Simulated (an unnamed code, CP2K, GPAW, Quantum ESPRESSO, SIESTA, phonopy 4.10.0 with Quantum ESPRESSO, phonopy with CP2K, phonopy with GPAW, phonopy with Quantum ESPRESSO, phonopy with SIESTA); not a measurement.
## CdS (Hawleyite): heat capacity C_V against temperature, fitted and tested on a withheld row

System: CdS (Hawleyite), 1 Cd and 1 S in the cell, space group F-43m. Cell as run: a = 4.188, b = 4.188, c = 4.188 Å, angles 60.0, 60.0, 60.0°, 2 atoms.

Method: DFT PBE, scalar-relativistic, plane waves, JTH PAW pseudopotentials (phonopy 4.10.0 with Quantum ESPRESSO 7.5). Settings shared by all rows: X PBE, P JTH PAW, cutoff 40 Ry, smearing width 0.002 Ry, 4×4×4 k-mesh, own relaxed cell on, 2×2×2 supercell, displacement 0.01 Å, n displaced cells 2. These are harmonic frequencies at zero temperature: anharmonic shifts and linewidths and thermal expansion are left out. The q mesh stands for a supercell only 8.4 Å across, so branches between the solved wavevectors are rough.

Harmonic thermodynamic functions per atom, summed by phonopy over a mesh off the zone centre; melting is ignored.

Results; the value marked ? is withheld:

```
temperature (K)  heat capacity C_V (J/mol-atom/K)
              0                              0.00
             50                              8.91
            100                             15.78
            200                             21.67
            300                                 ?
            400                             24.03
            500                             24.35
            600                             24.53
            700                             24.64
            800                             24.71
            900                             24.76
           1000                             24.79
```

Q: Choose a law, fit it, and give the withheld heat capacity C_V (temperature = 300 K).

**Law.** At high temperature the harmonic heat capacity approaches 3R as C_V = 3R (1 − Θ²/20T² + b/T⁴), a parabola in 1/T², with Θ the second-moment Debye temperature. Only rows above 0.85 × 3R are used. In symbols, C_V = c0 + c1 w + c2 w², w = 10⁴/T², with heat capacity C_V in J/mol-atom/K.

**Fit.** Least squares on 8 rows gives c0 = 24.9438, c1 = -15.1334 and c2 = 8.1531.

```
temperature (K)         w  computed     fit  computed − fit
            200      0.25     21.67  21.670           0.000
            400    0.0625     24.03  24.030           0.000
            500      0.04     24.35  24.352          -0.002
            600  0.027778     24.53  24.530           0.000
            700  0.020408     24.64  24.638           0.002
            800  0.015625     24.71  24.709           0.001
            900  0.012346     24.76  24.758           0.002
           1000      0.01     24.79  24.793          -0.003
```

The intercept, 24.94, stands against 3R = 24.94 J/(mol K). From the linear term, Θ = √(−20 × 10⁴ c1 / c0) = 348 K.

**Prediction.** At temperature = 300 K, w = 0.11111, so the law predicts 23.363 J/mol-atom/K. The computed value is 23.37 J/mol-atom/K, within one unit of its last digit of the prediction. The row lies between fitted rows, so this is an interpolation. The miss is of the size of the rounding of the printed values.

Measured cost: 9.4 min on 4 threads of Arm Neoverse V2, shared host (Quantum ESPRESSO, forces on displaced supercells, PBE, CdS, 2 atoms in the unit cell, k-mesh 4×4×4, supercell 2×2×2).

[Host names and launcher messages were left out of these logs when they were recorded.]

[Logs are printed without paths, hosts, clocks, repeated set-up lines and the standing remarks that a program may print on its own settings, such as how far it seeks lower states.]

[Hosts, paths, dates, database ids (printed as entryN), source tags and the programs' standing remarks are cut or masked in the printed files.]
